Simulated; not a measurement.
# Lu2MnS4: the g tensor from first principles

Wanted: g and the zero-field splitting of Lu2MnS4.

Calculated with an electronic-structure code; DFT, PBE+U, plane-wave PAW, PAW set soft_1, collinear spin, scalar-relativistic.

## 1. The structure

The structure is cubic, space group Fd-3m (No. 227). Conventional cell: a = 10.921 Å, b = 10.921 Å, c = 10.921 Å, α = 90.00°, β = 90.00°, γ = 90.00°. Nearest to Lu lie 6 S at 2.75 Å. Mn has 4 S at 2.33 Å nearest. S has 1 Mn at 2.33 Å and 3 Lu at 2.75 Å nearest. Farther neighbours and most contacts between anions are not listed.

Structure file:

```cif
data_structure
_symmetry_space_group_name_H-M 'P 1'
_symmetry_Int_Tables_number 1
_cell_length_a 7.7223
_cell_length_b 7.7223
_cell_length_c 7.7223
_cell_angle_alpha 60.000
_cell_angle_beta 60.000
_cell_angle_gamma 60.000
_cell_volume 325.63
loop_
_atom_site_label
_atom_site_type_symbol
_atom_site_fract_x
_atom_site_fract_y
_atom_site_fract_z
_atom_site_occupancy
Lu1 Lu 0.12500 0.62500 0.12500 1
Lu2 Lu 0.12500 0.12500 0.62500 1
Lu3 Lu 0.62500 0.12500 0.12500 1
Lu4 Lu 0.12500 0.12500 0.12500 1
Mn5 Mn 0.75000 0.75000 0.75000 1
Mn6 Mn 0.50000 0.50000 0.50000 1
S7 S 0.37700 0.37700 0.86900 1
S8 S 0.87300 0.38100 0.87300 1
S9 S 0.37700 0.37700 0.37700 1
S10 S 0.38100 0.87300 0.87300 1
S11 S 0.37700 0.86900 0.37700 1
S12 S 0.87300 0.87300 0.38100 1
S13 S 0.86900 0.37700 0.37700 1
S14 S 0.87300 0.87300 0.87300 1
```

The structure is an entry of the Crystallography Open Database.

The 2 Mn moments of the cell that is run start parallel. In a paramagnet exchange averages the ions' tensors into one line, which the cell's tensor stands for; it tells nothing where the spins pair up instead.

## 2. Spin density and spin-orbit coupling

One collinear run gives the spin density; a second pass then couples the two spin channels by spin-orbit coupling for several directions of the moment, which gives orbital moments and direction energies. U = 4 eV on Mn (orthogonalised atomic projectors) is meant to offset the tendency of semilocal functionals to spread the spin.

File input.yaml:

```yaml
crystal:
  lattice:
    - [0.0, 5.4605, 5.4605]
    - [5.4605, 0.0, 5.4605]
    - [5.4605, 5.4605, 0.0]
  atoms:
    - { symbol: Lu, position: [0.125, 0.625, 0.125] }
    - { symbol: Lu, position: [0.125, 0.125, 0.625] }
    - { symbol: Lu, position: [0.625, 0.125, 0.125] }
    - { symbol: Lu, position: [0.125, 0.125, 0.125] }
    - { symbol: Mn, position: [0.75, 0.75, 0.75], spin: 5.0 }
    - { symbol: Mn, position: [0.5, 0.5, 0.5], spin: 5.0 }
    - { symbol: S, position: [0.377, 0.377, 0.869] }
    - { symbol: S, position: [0.873, 0.381, 0.873] }
    - { symbol: S, position: [0.377, 0.377, 0.377] }
    - { symbol: S, position: [0.381, 0.873, 0.873] }
    - { symbol: S, position: [0.377, 0.869, 0.377] }
    - { symbol: S, position: [0.873, 0.873, 0.381] }
    - { symbol: S, position: [0.869, 0.377, 0.377] }
    - { symbol: S, position: [0.873, 0.873, 0.873] }
magnetization:
  spin_polarized: true
kpoints:
  mp_grid: { grid: [3, 3, 3] }
scf:
  lower_state_search: "off"
  occupations: { method: fermi_dirac, width: 0.01 }
hamiltonian:
  xc: pbe
  hubbard:
    sites: [{ species: Mn, l: d, u_eff: 4 }]
    projectors: ortho-atomic
  pseudopotentials: { kind: paw, paw: { folder: soft_1 } }
output:
  forces: true
  eigenstates:
    nscf_kmesh: { grid: [3, 3, 3] }
    top_band: c120
    magnetocrystalline_anisotropy:
      directions: [[1, 0, 0], [0, 1, 0], [0, 0, 1], [1, 1, 0], [1, 0, 1], [0, 1, 1]]
# [... lines on directions and stored grids left out ...]
```

The run is started by

```sh
$ dft run input.yaml --threads 4 --pin off --max-ram 9216MiB --backend cpu --events-out ev --progress --plain --runs-dir out
```

Numbers of over 12 decimals in the logs are rounded to 6 here.

Log:

```text
Engine: dft, aarch64-unknown-linux-gnu
Pseudopotentials: kind: paw
Pseudopotential: Lu, paw, valence charge 25, recommended cutoff 420 eV (normal), soft_1/Lu.paw
Pseudopotential: Mn, paw, valence charge 15, recommended cutoff 420 eV (normal), soft_1/Mn.paw
Pseudopotential: S, paw, valence charge 6, recommended cutoff 420 eV (normal), soft_1/S.paw
Functional definition: PBE
  parameter kappa = 0.804
  parameter beta = 0.066725
  exchange = pbe_x(kappa = kappa, mu = beta*pi^2/3)
  correlation = pbe_c(beta = beta)
Crystal: 14 atoms, lattice volume = 325.632 Å³
Basis set: ecut = 420 eV, 6375 PW (Γ), exchange–correlation on 108×108×108 points (8 copies of the dense FFT grid, shifted against one another)
Bands: 113, of which v1, the nominal top of the filled ones, is band 89 counted from 1 (88 counted from 0)
Symmetry: 48 space group operations
Space group: Fd-3m (ITA 227), of the structure as read, at distance tolerance 6.9e-5 Å
Magnetic group: BNS 227.128 (UNI 1630), of the structure as read, at distance tolerance 6.9e-5 Å
k-points: 4 of 27
Non-local potential: Lu, projectors of the file, l = 0: 3, l = 1: 2, l = 2: 2, l = 3: 3
Non-local potential: Mn, projectors of the file, l = 0: 3, l = 1: 2, l = 2: 3, l = 3: 1
Non-local potential: S, projectors of the file, l = 0: 2, l = 1: 2, l = 2: 1
PAW form: soft (Blöchl's): semilocal exchange-correlation on the pseudo side does not see the compensation charge
PAW one-centre angular grid: Lu, 590 points (default); XC on 64 Gauss nodes
PAW one-centre angular grid: Mn, 590 points (default); XC on 64 Gauss nodes
PAW one-centre angular grid: S, 110 points (default); XC on 64 Gauss nodes
Initial density: superposition of atomic densities (chi_scale 0.1, normalization cell, long waves kept (reshape's long-wave potential 0.06 eV rms))
Starting moments: Σ|m| = 10 μB on 2 of 14 sites
Initial wavefunctions: pseudopotential atomic-orbital guess
Functional: x = pbe(κ = 0.804, μ = 0.219515), c = pbe(β = 0.066725)
SCF iter   1: F=—  HF=-73970.126110 eV  |F-HF|=—  |Δ(HF+E_count)|=         —  Δρ=2.60e-2 (↑2.60e-2 ↓2.47e-2)  dr2=1.51e1  dr2_m=2.66e-2  M=10.000 μB ∫|m|=10.136 μB  β_m=0.30  ethr=3.10e-3  ⟨swp⟩=8.8  Hψ=4422  notcnv=0  defer=4
preconditioner: auto → Resta (q_TF=auto, 2.467 Å⁻¹)  ε∞=6.9  [insulator: Δε(μ)=0.435 eV  Ē_g=9.643 eV  σ=0.010 eV  W_gap=1.00  n_scr=64 (ndim 8)  ℏωp=23.5 eV  f_vac=0.007  D(μ)=0.00/eV (n_scr^D=0)  ε∞_Penn≈6.9]
spin=Collinear: Resta preconditioning applied to the charge; magnetization (m = ρ↑ − ρ↓) channel mixes plain (no charge-response kernel on spin).
SCF iter   2: F=—  HF=-73967.928435 eV  |F-HF|=—  |Δ(HF+E_count)|=    2.20e0  Δρ=1.67e-2 (↑1.59e-2 ↓1.67e-2)  dr2=6.29e0  dr2_m=2.93e-2  M=10.000 μB ∫|m|=10.147 μB  β_m=0.30  ethr=3.10e-3  ⟨swp⟩=4.5  Hψ=1953  notcnv=0  defer=116
Mixer restart at iter 2: flushing history
spin-set hold released at iteration 2 (the charge has settled, or the pull on large starting moments outlasts its swing): the magnetisation degrees of freedom join the quasi-Newton model from the next iteration; the mixer history was flushed
SCF iter   3: F=—  HF=-73967.128447 eV  |F-HF|=—  |Δ(HF+E_count)|=   8.00e-1  Δρ=1.24e-2 (↑1.15e-2 ↓1.24e-2)  dr2=3.26e0  dr2_m=2.30e-2  M=10.000 μB ∫|m|=10.162 μB  β_m=0.65  ethr=3.10e-3  ⟨swp⟩=2.5  Hψ=1205  notcnv=0  defer=113
SCF iter   4: F=—  HF=-73966.519686 eV  |F-HF|=—  |Δ(HF+E_count)|=   6.09e-1  Δρ=4.16e-3 (↑4.16e-3 ↓3.52e-3)  dr2=1.35e-1  dr2_m=9.13e-3  M=10.000 μB ∫|m|=10.220 μB  β_m=0.82  ethr=1.83e-3  ⟨swp⟩=6.2  Hψ=1928  notcnv=0  defer=108
SCF iter   5: F=—  HF=-73966.667048 eV  |F-HF|=—  |Δ(HF+E_count)|=   1.47e-1  Δρ=2.27e-3 (↑2.27e-3 ↓2.03e-3)  dr2=6.10e-2  dr2_m=2.66e-4  M=10.000 μB ∫|m|=10.228 μB  β_m=0.82  ethr=7.56e-5  ⟨swp⟩=4.8  Hψ=2697  notcnv=0  defer=111
SCF iter   6: F=—  HF=-73966.554515 eV  |F-HF|=—  |Δ(HF+E_count)|=   1.13e-1  Δρ=1.18e-3 (↑1.18e-3 ↓7.82e-4)  dr2=1.67e-2  dr2_m=5.29e-4  M=10.000 μB ∫|m|=10.234 μB  β_m=0.83  ethr=3.43e-5  ⟨swp⟩=4.4  Hψ=2425  notcnv=0  defer=111
SCF iter   7: F=—  HF=-73966.554496 eV  |F-HF|=—  |Δ(HF+E_count)|=   1.91e-5  Δρ=5.30e-4 (↑5.30e-4 ↓4.95e-4)  dr2=5.32e-3  dr2_m=1.89e-5  M=10.000 μB ∫|m|=10.239 μB  β_m=0.80  ethr=9.39e-6  ⟨swp⟩=4.6  Hψ=2148  notcnv=0  defer=110
SCF iter   8: F=—  HF=-73966.554443 eV  |F-HF|=—  |Δ(HF+E_count)|=   5.33e-5  Δρ=4.78e-4 (↑4.78e-4 ↓1.87e-4)  dr2=1.08e-3  dr2_m=1.02e-4  M=10.000 μB ∫|m|=10.238 μB  β_m=0.76  ethr=2.99e-6  ⟨swp⟩=4.5  Hψ=2454  notcnv=0  defer=110
SCF iter   9: F=—  HF=-73966.554881 eV  |F-HF|=—  |Δ(HF+E_count)|=   4.38e-4  Δρ=1.09e-4 (↑1.09e-4 ↓8.94e-5)  dr2=1.34e-4  dr2_m=1.05e-6  M=10.000 μB ∫|m|=10.239 μB  β_m=0.88  ethr=6.06e-7  ⟨swp⟩=3.5  Hψ=2117  notcnv=0  defer=110
SCF iter  10: F=—  HF=-73966.555087 eV  |F-HF|=—  |Δ(HF+E_count)|=   2.06e-4  Δρ=2.44e-5 (↑2.44e-5 ↓2.11e-5)  dr2=1.26e-5  dr2_m=1.61e-7  M=10.000 μB ∫|m|=10.239 μB  β_m=0.94  ethr=7.55e-8  ⟨swp⟩=2.4  Hψ=1763  notcnv=0  defer=110
SCF iter  11: F=—  HF=-73966.554943 eV  |F-HF|=—  |Δ(HF+E_count)|=   1.44e-4  Δρ=7.18e-6 (↑7.18e-6 ↓7.08e-6)  dr2=7.45e-7  dr2_m=3.45e-9  M=10.000 μB ∫|m|=10.238 μB  β_m=0.97  ethr=7.09e-9  ⟨swp⟩=3.1  Hψ=2062  notcnv=0  defer=110
SCF iter  12: F=—  HF=-73966.554944 eV  |F-HF|=—  |Δ(HF+E_count)|=   1.29e-6  Δρ=2.88e-6 (↑2.88e-6 ↓2.72e-6)  dr2=1.50e-7  dr2_m=8.10e-10  M=10.000 μB ∫|m|=10.238 μB  β_m=0.99  ethr=4.18e-10  ⟨swp⟩=2.8  Hψ=1763  notcnv=0  defer=110
SCF iter  13: F=-73966.554945 eV  HF=-73966.554945 eV  |F-HF|=3.32e-9  |Δ(HF+E_count)|=   9.60e-8  Δρ=7.28e-7 (↑7.28e-7 ↓5.93e-7)  dr2=7.53e-9  dr2_m=8.16e-11  M=10.000 μB ∫|m|=10.238 μB  ethr=5.62e-11  ⟨swp⟩=25.9  Hψ=11723  notcnv=0
SCF 1 converged in 13 iterations: F = -73966.554945 eV  dr2 = 7.53e-9
  greatest PAW one-centre occupation: 1.000 electrons in one spin orbital (limit 2), on the Mn atom at site 5 (counted from 0), in its partial waves of l = 1
NSCF: frozen V_eff on 4 k-points
Magnetocrystalline anisotropy: 0 of 4 k-points coupled
Magnetocrystalline anisotropy: 4 of 4 k-points coupled
WARN: output.eigenstates.magnetocrystalline_anisotropy: its error can be most of it. The directions' energies differ by 6.00e-8 eV, and taking the induced magnetisation to first order in the spin–orbit coupling leaves an estimated error of 3.42e-7 eV. Compare self-consistent runs with magnetization.spin_orbit
SCF converged after 13 iterations
Magnetization: 10.0000 μB (94.0000 up, 84.0000 down)
Absolute magnetization: 10.2395 μB (∫|ρ↑−ρ↓|, with the PAW one-centre terms)
Spin contamination: 0.0346 ħ² per cell (⟨S²⟩ above its minimum at these occupations)
Per-site moments (μB) at R_I (Å): [(0.033972, 1.135309), (0.033972, 1.135309), (0.033972, 1.135309), (0.033972, 1.135309), (4.164243, 0.959737), (4.164243, 0.959737), (0.011673, 0.959737), (0.011673, 0.959737), (0.011673, 0.959737), (0.011673, 0.959737), (0.011673, 0.959737), (0.011673, 0.959737), (0.011673, 0.959737), (0.011673, 0.959737)]
Free energy (F): -73966.554945 eV
Harris-Foulkes:  -73966.554945 eV  (|F-HF|=3.32e-9)
Internal energy: -73966.554945 eV  (E = F + TS)
E sigma→0 (E₀):  -73966.554945 eV
Fermi energy:    8.656414 eV
[...]
--- Forces (eV/Å), atoms counted from 1 ---
  atom   1  Lu     0.00000000    -0.00000000    -0.00000000
  atom   2  Lu     0.00000000    -0.00000000     0.00000000
  atom   3  Lu     0.00000000    -0.00000000    -0.00000000
  atom   4  Lu     0.00000000    -0.00000000    -0.00000000
  atom   5  Mn     0.00000000     0.00000000     0.00000000
  atom   6  Mn     0.00000000    -0.00000000    -0.00000000
  atom   7  S      1.21374370     1.21374370    -1.21374370
  atom   8  S     -1.21374370     1.21374370    -1.21374370
  atom   9  S     -1.21374370    -1.21374370    -1.21374370
  atom  10  S      1.21374370    -1.21374370    -1.21374370
  atom  11  S      1.21374370    -1.21374370     1.21374370
  atom  12  S     -1.21374370    -1.21374370     1.21374370
  atom  13  S     -1.21374370     1.21374370     1.21374370
  atom  14  S      1.21374370     1.21374370     1.21374370
  max |Σ_I F_I| component: 2.66e-15 eV/Å
--- Band table (eV; the first three rows and the last of 8) ---
[...]
Occupation matrices written to <dir>
```

Wall time 1.8 min (4 threads of Arm Neoverse V1, shared host); peak memory 1.6 GiB; 7 min of CPU time.

The cell carries 10.00 μB, S = 5/2 on each ion. Mn (atom 5) has 4 S at 2.33 Å round it and 4.16 μB in its sphere.

From the anisotropy table, summed over the spheres:

```
direction  energy (meV)  orbital moment (μB)  on atom 1 (μB)
  [1 0 0]        0.0000              -0.0086         -0.0020
  [0 1 0]        0.0000              -0.0086         -0.0020
  [0 0 1]        0.0000              -0.0086         -0.0020
  [1 1 0]        0.0001              -0.0086         -0.0022
  [1 0 1]        0.0001              -0.0086         -0.0018
  [0 1 1]        0.0001              -0.0086         -0.0022
```

With g(n) = 2.0023 + L(n)/S, L and S summed over the cell's ions (S = 5), fitted to a symmetric tensor and averaged over the point group, the principal values are:

g = 2.0006, isotropic.

The direction energies per ion, fitted to a tensor and divided by S(S − 1/2), give D = 0.

The cell carries a net spin moment of 10.00 μB and an absolute one of 10.24 μB.

## 3. The ladder

No level is known beforehand to be right for these quantities, so the functional, U, numerical settings and the positions are varied. All functionals run on PAW datasets made for PBE.

Times are on 4 threads of Arm Neoverse V1, shared host.

```
                             run   mesh     time  moment (μB)      g₁      g₂      g₃  D (MHz)
                   PBE+U Mn 4 eV  3×3×3  1.8 min         5.00  2.0006  2.0006  2.0006        0
                             PBE  3×3×3  1.8 min         5.00  2.0006  2.0006  2.0006        0
PBE+U Mn 4 eV, relaxed positions  3×3×3  1.8 min         5.00  2.0015  2.0015  2.0015        0
    PBE+U Mn 4 eV, cutoff 750 eV  3×3×3  2.2 min         5.00  2.0006  2.0006  2.0006        0
                PBEsol+U Mn 4 eV  3×3×3  1.8 min         5.00  2.0006  2.0006  2.0006        0
```

## 4. A run with a fault

One setting is now spoilt on purpose, to see whether the program objects and how far the results move.

Changes to input.yaml since step 2:

```diff
@@ -10,4 +10,4 @@
     - { symbol: Lu, position: [0.125, 0.125, 0.125] }
-    - { symbol: Mn, position: [0.75, 0.75, 0.75], spin: 5.0 }
-    - { symbol: Mn, position: [0.5, 0.5, 0.5], spin: 5.0 }
+    - { symbol: Mn, position: [0.75, 0.75, 0.75] }
+    - { symbol: Mn, position: [0.5, 0.5, 0.5] }
     - { symbol: S, position: [0.377, 0.377, 0.869] }
@@ -20,4 +20,2 @@
     - { symbol: S, position: [0.873, 0.873, 0.873] }
-magnetization:
-  spin_polarized: true
 kpoints:
@@ -40,2 +38 @@
       directions: [[1, 0, 0], [0, 1, 0], [0, 0, 1], [1, 1, 0], [1, 0, 1], [0, 1, 1]]
-# [... lines on directions and stored grids left out ...]
```

Log:

```text
Error: output.eigenstates.magnetocrystalline_anisotropy without magnetization.spin_polarized: true — the anisotropy couples the two spin channels of a collinear magnet, and this run has not two; drop magnetocrystalline_anisotropy, or run it on two channels (magnetization.spin_polarized: true, without noncollinear)
```

It took 0.03 s on 4 threads; peak memory 0.032 GiB.

The program refused the input. The fault: without spin polarisation there is no moment, so no g shift or coupling. The fix: switch spin polarisation on, with start moments on the magnetic atoms.

## 5. Outcome

* spin: S = 5/2 on Mn (as for Mn²⁺ high-spin d⁵), 4 S at 2.33 Å
* g: 2.0006 (isotropic)
* D: 0

**Reading.** As a paramagnet of local spins, Lu2MnS4 has S = 5/2 on each ion and g = 2.0006 (isotropic), with D = 0 by symmetry (PBE+U Mn 4 eV). The shift from the free-electron value is small, as for a half-filled shell without orbital momentum. The mean g shift is -0.002 at U = 0 eV and -0.002 at U = 4 eV. The run with cutoff 750 eV moves g by less than 0.0001. Over the levels the principal g values move by up to 0.0000. Relaxing the positions moves the mean g by +0.0010. Forces of up to 2.1 eV/Å remain on the given positions, so the site's shape, and with it g and the couplings, may be off. Orbital moments are counted in the atomic spheres alone. The parallel pattern is a device, not a claim about the crystal's order.

[Logs are printed without paths, hosts, clocks, repeated set-up lines and the standing remarks that a program may print on its own settings, such as how far it seeks lower states.]

[Hosts, paths, dates, database ids (printed as entryN), source tags and the programs' standing remarks are cut or masked in the printed files.]
